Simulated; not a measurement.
# NaCrO2 (R-3m): phonons up a ladder of methods, part 4 of 4

Which level is worth its cost for the vibrations of NaCrO2 (R-3m)?

DFT PBEsol, scalar-relativistic, plane waves, PAW; PAW set soft_1 (the session's first sound run).

So far, highest optical mode at the zone centre (no LO-TO term) (cm⁻¹): step 10 (phonons at this level, level PBEsol, PAW; PAW set soft 1) 554.

### Step 11. Relaxation at the next level, U eff Cr: 3.7 eV, level PBEsol+U, PAW; PAW set soft 1

A Hubbard U localises the open shell, which can open a gap and change the screening of the modes. The cell is relaxed at this level first, starting from the base cell; the level goes from PBEsol, PAW; PAW set soft_1 to PBEsol+U, PAW; PAW set soft_1.

This step: DFT PBEsol+U, scalar-relativistic, plane waves, PAW; PAW set soft_1.

Input file input.yaml:

```yaml
crystal:
  lattice:
    - [2.9785473711, 0.0, 0.0]
    - [0.0, 5.0385455574, -0.0257337141]
    - [1.4892736855, 0.8136522385, 5.3097666539]
  atoms:
    - { symbol: Na, position: [0.25, 0.75, 0.5] }
    - { symbol: Na, position: [0.75, 0.25, 0.5] }
    - { symbol: Cr, position: [0.0, 0.0, 0.0], spin: 2.52 }
    - { symbol: Cr, position: [0.5, 0.5, 0.0], spin: -2.52 }
    - { symbol: O, position: [0.5993802497, 0.8683058011, 0.8012395005] }
    - { symbol: O, position: [0.0993802497, 0.3683058011, 0.8012395005] }
    - { symbol: O, position: [0.9006197503, 0.6316941989, 0.1987604995] }
    - { symbol: O, position: [0.4006197503, 0.1316941989, 0.1987604995] }
kpoints:
  mp_grid: { grid: [8, 6, 8] }
hamiltonian:
  xc: pbesol
  hubbard:
    sites: [{ species: Cr, l: d, u_eff: 3.7 }]
    projectors: ortho-atomic
  pseudopotentials: { kind: paw, paw: { folder: soft_1 }, xc_functional: pbe }
scf:
  occupations: { method: gaussian, width: 0.02 }
output:
  forces: true
  stress: true
  eigenvalues: true
  populations: true
magnetization:
  spin_polarized: true
relax:
  adjacent_minimum: "off"
  f_tol: 0.001
  max_steps: 60
  cell: { stress_tol: 0.01 }
```

Started as:

```console
$ dft run input.yaml --threads 8 --pin off --max-ram 16384MiB --backend cpu --events-out ev --progress --plain --runs-dir out
```

Numbers of over 12 decimals in the logs are rounded to 6 here.

The program printed:

```text
[...]
Crystal: 8 atoms, lattice volume = 79.749 Å³
Basis set: ecut = 420 eV, 1555 PW (Γ), exchange–correlation on 40×72×80 points (8 copies of the dense FFT grid, shifted against one another)
Bands: 46, of which v1, the nominal top of the filled ones, is band 35 counted from 1 (34 counted from 0)
Symmetry: 4 space group operations
[...]
--- Löwdin populations: 8 sites ---
  site symbol       q [e]    m [muB]
     0     Na      8.2668    -0.0000
     1     Na      8.2668    -0.0000
     2     Cr     12.8044     2.9355
     3     Cr     12.8044    -2.9355
     4      O      6.8825    -0.0073
     5      O      6.8825     0.0073
     6      O      6.8825     0.0073
     7      O      6.8825    -0.0073
  spilling = 0.004680 (of n_electrons = 70.000000)
[key lines of the parts left out:]
SCF converged after 7 iterations
Magnetization: 0.0000 μB (35.0000 up, 35.0000 down)
Free energy (F): -11894.457178 eV
Fermi energy:    10.626218 eV
P = ⅓ Tr σ = 0.0016 GPa (0.016 kbar)
```

Run time: 76 s. Hardware: 8 threads of Intel Xeon at 2.70GHz, shared host; peak memory 1.3 GiB.

The steps of the relaxation:

```csv
step,energy less that of the first step (eV),largest force component (eV/Å),pressure (GPa),volume (Å³)
1,0.0000,0.1620,4.33,79.75
2,-0.0325,0.0900,1.85,80.84
3,-0.0355,0.0051,0.13,81.64
4,-0.0353,0.0019,0.00,81.73
5,-0.0353,0.0010,-0.01,81.73
6,-0.0353,0.0051,0.00,81.73
7,-0.0353,0.0002,0.00,81.73
8*,-0.0417,0.0001,0.13,81.73
9,-0.0415,0.0008,0.00,81.81
10,-0.0415,0.0047,0.02,81.81
11,-0.0415,0.0003,0.00,81.81
12*,-0.0417,0.0003,0.00,81.81
```

Relaxation steps marked * repeat the geometry before them on a plane-wave basis chosen anew for their cell, so energy and pressure can jump there. Relaxation steps 6, 10 were tried and not accepted.

The run keeps the 4 symmetry operations that it works with, so distortions that break them were not tested.

| cell as run | before | after | change |
| --- | --- | --- | --- |
| a (Å) | 2.979 | 2.999 | +0.7 % |
| b (Å) | 5.039 | 5.147 | +2.2 % |
| c (Å) | 5.574 | 5.571 | -0.1 % |
| α (°) | 81.89 | 81.36 | -0.7 % |
| β (°) | 74.50 | 74.39 | -0.2 % |
| volume (Å³/atom) | 9.97 | 10.23 | +2.6 % |

Numbers from this step:

```yaml
absolute_magnetization: 6.348 μB
site_moments: 5.59e-16, -5.59e-16, 2.470, -2.470, -0.008625, 0.008625, 0.008625, -0.008625 μB
pressure: 0.001611 GPa
gap_on_the_k_mesh: 3.138 eV
volume_per_atom: 10.23 Å³
gap_by_spin: 3.138, 3.138 eV
direct_gap_on_mesh: 3.147 eV
```

The volume is 10.23 Å³/atom, +2.6 % against the base level.

The cell grew by 2.6 % in volume. From the first step to the last the energy fell by 0.042 eV, across changes of basis, and the largest move was 0.005 Å (O7 and 3 other atoms alike).

### Step 12. Phonons at this level, level PBEsol+U, PAW; PAW set soft 1, U eff Cr: 3.7 eV

Phonons at this level's own cell.

input.yaml, the sections that differ from step 11:

```yaml
crystal:
  lattice:
    - [2.9989819529, 0.0, 0.0]
    - [0.0, 5.1472256555, -0.0100817281]
    - [1.4994909764, 0.847636162, 5.2978503038]
  atoms:
    - { symbol: Na, position: [0.25, 0.75, 0.5] }
    - { symbol: Na, position: [0.75, 0.25, 0.5] }
    - { symbol: Cr, position: [0.0, 0.0, 0.0], spin: 2.72 }
    - { symbol: Cr, position: [0.5, 0.5, 0.0], spin: -2.72 }
    - { symbol: O, position: [0.599125573, 0.8673067972, 0.8017488541] }
    - { symbol: O, position: [0.099125573, 0.3673067972, 0.8017488541] }
    - { symbol: O, position: [0.900874427, 0.6326932028, 0.1982511459] }
    - { symbol: O, position: [0.400874427, 0.1326932028, 0.1982511459] }
scf:
  occupations: { method: gaussian, width: 0.02 }
  convergence: { dr2_threshold: 1.0e-10 }
output:
  eigenvalues: true
  populations: true
phonons:
  method: dfpt
  dielectric: true
  rigid_motions: translations
# kpoints, hamiltonian, magnetization: as in step 11
# relax: removed
```

The program printed:

```text
[...]
Crystal: 8 atoms, lattice volume = 81.806 Å³
Basis set: ecut = 420 eV, 1587 PW (Γ), exchange–correlation on 80×72×80 points (8 copies of the dense FFT grid, shifted against one another)
Bands: 46, of which v1, the nominal top of the filled ones, is band 35 counted from 1 (34 counted from 0)
Symmetry: 4 space group operations
[...]
k-points: 114 of 384
[...]
560.68      1             0.0000
        632.09      1            13.1770
--- Löwdin populations: 8 sites ---
  site symbol       q [e]    m [muB]
     0     Na      8.2668    -0.0000
     1     Na      8.2668    -0.0000
     2     Cr     12.8044     2.9355
     3     Cr     12.8044    -2.9355
     4      O      6.8825    -0.0073
     5      O      6.8825     0.0073
     6      O      6.8825     0.0073
     7      O      6.8825    -0.0073
  spilling = 0.004680 (of n_electrons = 70.000000)
[key lines of the parts left out:]
SCF converged after 4 iterations
Magnetization: 0.0000 μB (35.0000 up, 35.0000 down)
Free energy (F): -11894.457178 eV
Fermi energy:    10.626218 eV
```

It took 9.8 min on 8 threads; peak memory 7.9 GiB; 63 min of CPU time.

Without the LO-TO term. Patterns of degenerate modes are one choice out of their space. Modes at Γ, with each element's share of the kinetic energy:

| mode | frequency (cm⁻¹) | Na % | Cr % | O % |
| --- | --- | --- | --- | --- |
| 1 | 0.0 | 21 | 49 | 30 |
| 2 | 0.0 | 21 | 49 | 30 |
| 3 | 0.0 | 21 | 49 | 30 |
| 4 | 185.1 | 78 | 18 | 4 |
| 5 | 187.4 | 78 | 18 | 4 |
| 6 | 187.9 | 98 | 0 | 2 |
| 7 | 238.7 | 99 | 0 | 1 |
| 8 | 241.3 | 0 | 82 | 18 |
| 9 | 259.1 | 0 | 83 | 17 |
| 10 | 286.8 | 100 | 0 | 0 |
| 11 | 299.1 | 78 | 10 | 12 |
| 12 | 352.1 | 0 | 76 | 24 |
| 13 | 435.6 | 2 | 0 | 98 |
| 14 | 436.4 | 0 | 0 | 100 |
| 15 | 442.0 | 0 | 0 | 100 |
| 16 | 446.9 | 0 | 0 | 100 |
| 17 | 447.1 | 0 | 18 | 82 |
| 18 | 462.7 | 1 | 33 | 66 |
| 19 | 464.1 | 1 | 33 | 66 |
| 20 | 470.5 | 0 | 2 | 98 |
| 21 | 502.0 | 0 | 39 | 61 |
| 22 | 546.0 | 0 | 0 | 100 |
| 23 | 554.6 | 0 | 41 | 58 |
| 24 | 560.7 | 1 | 0 | 99 |

The highest optical mode at the zone centre (no LO-TO term) is 560.7 cm⁻¹, +6.3 cm⁻¹ against the base run, at a volume +2.6 % from the base. Acoustic zeros apart, the lowest mode solved is real, 185 cm⁻¹.

### Step 13. Relaxation at the next level, level LDA, PAW; PAW set soft 1

LDA is the simplest rung. It overbinds, so a smaller cell is to be expected. The cell is relaxed at this level first, starting from the base cell; the level goes from PBEsol, PAW; PAW set soft_1 to LDA, PAW; PAW set soft_1.

This step: DFT LDA, scalar-relativistic, plane waves, PAW; PAW set soft_1.

Input file input.yaml:

```yaml
crystal:
  lattice:
    - [2.9785473711, 0.0, 0.0]
    - [0.0, 5.0385455574, -0.0257337141]
    - [1.4892736855, 0.8136522385, 5.3097666539]
  atoms:
    - { symbol: Na, position: [0.25, 0.75, 0.5] }
    - { symbol: Na, position: [0.75, 0.25, 0.5] }
    - { symbol: Cr, position: [0.0, 0.0, 0.0], spin: 2.52 }
    - { symbol: Cr, position: [0.5, 0.5, 0.0], spin: -2.52 }
    - { symbol: O, position: [0.5993802497, 0.8683058011, 0.8012395005] }
    - { symbol: O, position: [0.0993802497, 0.3683058011, 0.8012395005] }
    - { symbol: O, position: [0.9006197503, 0.6316941989, 0.1987604995] }
    - { symbol: O, position: [0.4006197503, 0.1316941989, 0.1987604995] }
kpoints:
  mp_grid: { grid: [8, 6, 8] }
hamiltonian:
  xc: lda
  pseudopotentials: { kind: paw, paw: { folder: soft_1 }, xc_functional: pbe }
scf:
  occupations: { method: gaussian, width: 0.02 }
output:
  forces: true
  stress: true
  eigenvalues: true
  populations: true
magnetization:
  spin_polarized: true
relax:
  adjacent_minimum: "off"
  f_tol: 0.001
  max_steps: 60
  cell: { stress_tol: 0.01 }
```

The program printed:

```text
[...]
Crystal: 8 atoms, lattice volume = 79.749 Å³
Basis set: ecut = 420 eV, 1555 PW (Γ)
Bands: 46, of which v1, the nominal top of the filled ones, is band 35 counted from 1 (34 counted from 0)
Symmetry: 4 space group operations
[...]
k-points: 114 of 384
[...]
Starting moments: Σ|m| = 5.04 μB on 2 of 8 sites
[...]
--- Löwdin populations: 8 sites ---
  site symbol       q [e]    m [muB]
     0     Na      8.2647    -0.0000
     1     Na      8.2647    -0.0000
     2     Cr     12.9809     2.6031
     3     Cr     12.9809    -2.6031
     4      O      6.8056     0.0175
     5      O      6.8056    -0.0175
     6      O      6.8056    -0.0175
     7      O      6.8056     0.0175
  spilling = 0.004089 (of n_electrons = 70.000000)
[key lines of the parts left out:]
SCF converged after 9 iterations
Magnetization: 0.0000 μB (35.0000 up, 35.0000 down)
Free energy (F): -11805.713367 eV
Fermi energy:    11.975980 eV
P = ⅓ Tr σ = -0.0047 GPa (-0.047 kbar)
```

Run time: 78 s. Hardware: 8 threads; peak memory 0.95 GiB.

The steps of the relaxation:

```csv
step,energy less that of the first step (eV),largest force component (eV/Å),pressure (GPa),volume (Å³)
1,0.0000,0.2056,-7.04,79.75
2,-0.0658,0.0591,-3.40,77.88
3,-0.0905,0.0088,0.26,76.03
4,-0.0901,0.0018,0.00,76.15
5,-0.0902,0.0075,-0.02,76.13
6,-0.0901,0.0003,0.00,76.14
7*,-0.0800,0.0007,-0.23,76.14
8,-0.0806,0.0005,0.00,76.02
9,-0.0806,0.0013,0.00,76.02
10,-0.0805,0.0002,0.00,76.02
11*,-0.0801,0.0002,0.00,76.02
```

Relaxation steps marked * repeat the geometry before them on a plane-wave basis chosen anew for their cell, so energy and pressure can jump there. Relaxation step 5 was tried and not accepted.

The run keeps the 4 symmetry operations that it works with, so distortions that break them were not tested.

| cell as run | before | after | change |
| --- | --- | --- | --- |
| a (Å) | 2.979 | 2.942 | -1.2 % |
| b (Å) | 5.039 | 4.939 | -2.0 % |
| c (Å) | 5.574 | 5.487 | -1.6 % |
| α (°) | 81.89 | 82.14 | +0.3 % |
| β (°) | 74.50 | 74.45 | -0.1 % |
| volume (Å³/atom) | 9.97 | 9.50 | -4.7 % |

The atoms that moved most (Å, as changes of fractional coordinates times the final cell):

```
atom     dx      dy      dz  length
  O5  0.000   0.002  -0.014   0.014
  O6  0.000   0.002  -0.014   0.014
  O7  0.000  -0.002   0.014   0.014
  O8  0.000  -0.002   0.014   0.014
```

Final coordinates:

```cif
data_structure
_symmetry_space_group_name_H-M 'P 1'
_symmetry_Int_Tables_number 1
_cell_length_a 2.9416
_cell_length_b 4.9389
_cell_length_c 5.4869
_cell_angle_alpha 82.137
_cell_angle_beta 74.451
_cell_angle_gamma 90.000
_cell_volume 76.02
loop_
_atom_site_label
_atom_site_type_symbol
_atom_site_fract_x
_atom_site_fract_y
_atom_site_fract_z
_atom_site_occupancy
Na1 Na 0.25000 0.75000 0.50000 1
Na2 Na 0.75000 0.25000 0.50000 1
Cr3 Cr 0.00000 0.00000 0.00000 1
Cr4 Cr 0.50000 0.50000 0.00000 1
O5 O 0.60069 0.86912 0.79863 1
O6 O 0.10069 0.36912 0.79863 1
O7 O 0.89931 0.63088 0.20137 1
O8 O 0.39931 0.13088 0.20137 1
```

This step gave:

```
absolute magnetization : 5.626 μB
site moments           : 7.78e-16, -7.77e-16, 2.195, -2.195, 0.01321, -0.01321, -0.01321, 0.01321 μB
pressure               : -0.004668 GPa
gap on the k-mesh      : 1.040 eV
volume per atom        : 9.502 Å³
gap by spin            : 1.040, 1.040 eV
direct gap on mesh     : 1.042 eV
```

The volume is 9.50 Å³/atom, -4.7 % against the base level.

The cell shrank by 4.7 % in volume. First to last step the energy falls by 0.080 eV, across changes of basis; the largest move, 0.014 Å, is that of O5 and 3 other atoms alike.

### Step 14. Phonons at this level, level LDA, PAW; PAW set soft 1

Phonons at this level's own cell.

input.yaml, the sections that differ from step 13:

```yaml
crystal:
  lattice:
    - [2.9415925642, 0.0, 0.0]
    - [0.0, 4.9387525055, -0.034818652]
    - [1.4707962821, 0.7875407173, 5.227060012]
  atoms:
    - { symbol: Na, position: [0.25, 0.75, 0.5] }
    - { symbol: Na, position: [0.75, 0.25, 0.5] }
    - { symbol: Cr, position: [0.0, 0.0, 0.0], spin: 2.41 }
    - { symbol: Cr, position: [0.5, 0.5, 0.0], spin: -2.41 }
    - { symbol: O, position: [0.6006858006, 0.8691214678, 0.7986283988] }
    - { symbol: O, position: [0.1006858006, 0.3691214678, 0.7986283988] }
    - { symbol: O, position: [0.8993141994, 0.6308785322, 0.2013716012] }
    - { symbol: O, position: [0.3993141994, 0.1308785322, 0.2013716012] }
output:
  eigenvalues: true
  populations: true
phonons:
  method: dfpt
  dielectric: true
  rigid_motions: translations
# kpoints, hamiltonian, scf, magnetization: as in step 13
# relax: removed
```

The program printed:

```text
[...]
Crystal: 8 atoms, lattice volume = 76.018 Å³
Basis set: ecut = 420 eV, 1483 PW (Γ), exchange–correlation on 40×72×80 points (8 copies of the dense FFT grid, shifted against one another)
Bands: 46, of which v1, the nominal top of the filled ones, is band 35 counted from 1 (34 counted from 0)
Symmetry: 4 space group operations
[...]
576.96      1             0.0000
        645.83      1            13.0412
--- Löwdin populations: 8 sites ---
  site symbol       q [e]    m [muB]
     0     Na      8.2647    -0.0000
     1     Na      8.2647    -0.0000
     2     Cr     12.9809     2.6031
     3     Cr     12.9809    -2.6031
     4      O      6.8056     0.0175
     5      O      6.8056    -0.0175
     6      O      6.8056    -0.0175
     7      O      6.8056     0.0175
  spilling = 0.004089 (of n_electrons = 70.000000)
[key lines of the parts left out:]
SCF converged after 5 iterations
Magnetization: 0.0000 μB (35.0000 up, 35.0000 down)
Free energy (F): -11805.713371 eV
Fermi energy:    11.975979 eV
```

Run time: 8.7 min. Hardware: 8 threads; peak memory 4.8 GiB; 56 min of CPU time.

The highest optical mode at the zone centre (no LO-TO term) is 577.0 cm⁻¹, +22.5 cm⁻¹ against the base run, at a volume -4.7 % from the base. Acoustic zeros apart, the lowest mode solved is real, 164 cm⁻¹.

### Step 15. The series together

Times are for 8 threads of Intel Xeon at 2.70GHz, shared host. The series side by side:

| no. | level | highest optical mode at the zone centre (no LO-TO term) (cm⁻¹) | volume per atom (Å³) | lowest optical zone-centre mode (cm⁻¹) | time | memory (GiB) |
| --- | --- | --- | --- | --- | --- | --- |
| 1 | PBEsol, PAW; PAW set soft_1 | 554.4 | 9.969 | 187.5 | 31 min | 6.8 |
| 2 | PBEsol+U, PAW; PAW set soft_1 | 560.7 | 10.23 | 185.1 | 9.8 min | 7.9 |
| 3 | LDA, PAW; PAW set soft_1 | 577.0 | 9.502 | 164 | 8.7 min | 4.8 |

### Step 16. The ladder

All rungs together, with their cost.

Cost is the CPU time of the rung's last relaxation and its phonon run, which differ in method or in what they compute, so the costs are not like for like. Ladder, by row:

```
                        level  volume (Å³/atom)  gap on mesh (eV)  highest optical mode at Γ (cm⁻¹)  lowest solved mode, acoustic zeros apart (cm⁻¹)  highest frequency (cm⁻¹)  zero-point energy (eV/cell)  mean ε∞  core-minutes
  PBEsol, PAW; PAW set soft_1             9.969             1.503                             554.4                                            187.5                         –                            –    5.276         209.3
PBEsol+U, PAW; PAW set soft_1             10.23             3.138                             560.7                                            185.1                         –                            –    4.302          70.6
     LDA, PAW; PAW set soft_1             9.502              1.04                               577                                              164                         –                            –     6.03          63.8
```

### Step 17. Summary of results

* highest optical mode at the zone centre (no LO-TO term), PBEsol, PAW; PAW set soft_1: 554 cm⁻¹
* highest optical mode at the zone centre (no LO-TO term), PBEsol+U, PAW; PAW set soft_1: 561 cm⁻¹
* highest optical mode at the zone centre (no LO-TO term), LDA, PAW; PAW set soft_1: 577 cm⁻¹

**Reading.** Across the rungs the highest optical mode at the zone centre (no LO-TO term) spans 554 cm⁻¹ (PBEsol, PAW; PAW set soft_1) to 577 cm⁻¹ (LDA, PAW; PAW set soft_1), a spread of 4.1 % of the base value, while the cell spans 9.50 (LDA, PAW; PAW set soft_1) to 10.23 Å³/atom (PBEsol+U, PAW; PAW set soft_1). The phonon runs cost from 56 min (LDA, PAW; PAW set soft_1) to 3.5 h (PBEsol, PAW; PAW set soft_1) of CPU time. The rungs differ in method, mesh or in what they compute (field response, Raman tensors), so these times are not like for like. The lowest optical mode at Γ spans 164 cm⁻¹ (LDA, PAW; PAW set soft_1) to 188 cm⁻¹ (PBEsol, PAW; PAW set soft_1). The magnetic order is imposed (antiferromagnetic, q = (0, 0, 0.5), in the reciprocal basis of the primitive cell) and the runs use its cell of 8 atoms, a multiple of the chemical cell, so that Γ here also holds zone-boundary modes of the chemical cell; it can lower the symmetry of the database entry. The magnetic state is the one that the run reached from its starting moments; a lower one was not ruled out. The PAW files were made for PBE and serve the other functionals too. A phonon run warned that its eigensolver left some bands unconverged in a pass. These are harmonic frequencies at zero temperature: anharmonic shifts, linewidths and thermal expansion are left out.

[Logs are printed without paths, hosts, clocks, repeated set-up lines and the standing remarks that a program may print on its own settings, such as how far it seeks lower states.]

[Hosts, paths, dates, database ids (printed as entryN), source tags and the programs' standing remarks are cut or masked in the printed files.]
